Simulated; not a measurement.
# AlRu (Pm-3m): vibrational entropy S against temperature, fitted and tested on a withheld row

System: AlRu (Pm-3m), 1 Al and 1 Ru in the cell. Cell as run: a = 2.975, b = 2.975, c = 2.975 Å, angles 90.0, 90.0, 90.0°, 2 atoms. From the study “AlRu (Pm-3m): from the cell to its phonons”.

Method: DFT PBEsol, scalar-relativistic, plane waves, PAW. Settings shared by all rows: cutoff 420 eV, 12×12×12 k-mesh, 4×4×4 q-mesh, Methfessel-Paxton occupations, smearing width 0.15 eV. The phonon runs are without spin polarisation, although the cell has an odd electron count. These are harmonic frequencies at zero temperature: anharmonic shifts, linewidths and thermal expansion are left out.

Harmonic thermodynamic functions per atom, from the density of states. Interpolated from a 4×4×4 q mesh.

Results; the value marked ? is withheld:

| temperature (K) | vibrational entropy S (J/mol-atom/K) |
| --- | --- |
| 0 | 0.00 |
| 50 | 1.15 |
| 100 | 5.85 |
| 200 | 16.47 |
| 300 | 24.90 |
| 400 | 31.44 |
| 500 | 36.70 |
| 600 | 41.08 |
| 700 | 44.82 |
| 800 | 48.08 |
| 900 | 50.97 |
| 1000 | ? |

Choose a law, fit it, and give the withheld vibrational entropy S (temperature = 1000 K).

**Law.** At high temperature the harmonic entropy is S = 3R [ln(T/θ₀) + 1] + b/T², with kθ₀ the geometric mean of ħω, so S − 3R ln T is a straight line in 1/T² (3R = 24.943 J/(mol K), T in K). Only rows from 300 K up are used. In symbols, S − 3R ln T = c0 + c1 (10⁴/T²), with vibrational entropy S in J/mol-atom/K.

**Fit.** Least squares on 7 rows: the means are 0.0413953 for 10⁴/T² and -118.303 for S − 3R ln T; the sums about the means are Sxx = 0.00744136 and Sxy = 0.100342. So c1 = Sxy/Sxx = 13.4843 and c0 = -118.303 − c1 × 0.0413953 = -118.861.

| temperature (K) | 10⁴/T² | S − 3R ln T | computed | fit | computed − fit |
| --- | --- | --- | --- | --- | --- |
| 300 | 0.11111 | -117.3717 | 24.90 | 24.909 | -0.009 |
| 400 | 0.0625 | -118.0075 | 31.44 | 31.429 | 0.011 |
| 500 | 0.04 | -118.3135 | 36.70 | 36.692 | 0.008 |
| 600 | 0.027778 | -118.4812 | 41.08 | 41.075 | 0.005 |
| 700 | 0.020408 | -118.5862 | 44.82 | 44.820 | 0.000 |
| 800 | 0.015625 | -118.6569 | 48.08 | 48.087 | -0.007 |
| 900 | 0.012346 | -118.7049 | 50.97 | 50.980 | -0.010 |

The intercept is 3R (1 − ln θ₀), so θ₀ = exp(1 − c0/3R) = 319 K, or 222 cm⁻¹.

**Prediction.** At temperature = 1000 K, 10⁴/T² = 0.01, the fit gives S − 3R ln T = -118.7262, so the law predicts 53.577 J/mol-atom/K. The computed value is 53.57 J/mol-atom/K, within one unit of its last digit of the prediction. The row lies beyond the fitted rows, so this is an extrapolation.

The run (DFPT phonons, PBEsol, AlRu, 2 atoms, k-mesh 12×12×12, cutoff 420 eV, q-mesh 4×4×4) took 4.3 min on 4 threads of Arm Neoverse N1, shared host.

[Hosts, paths, dates, database ids (printed as entryN), source tags and the programs' standing remarks are cut or masked in the printed files.]
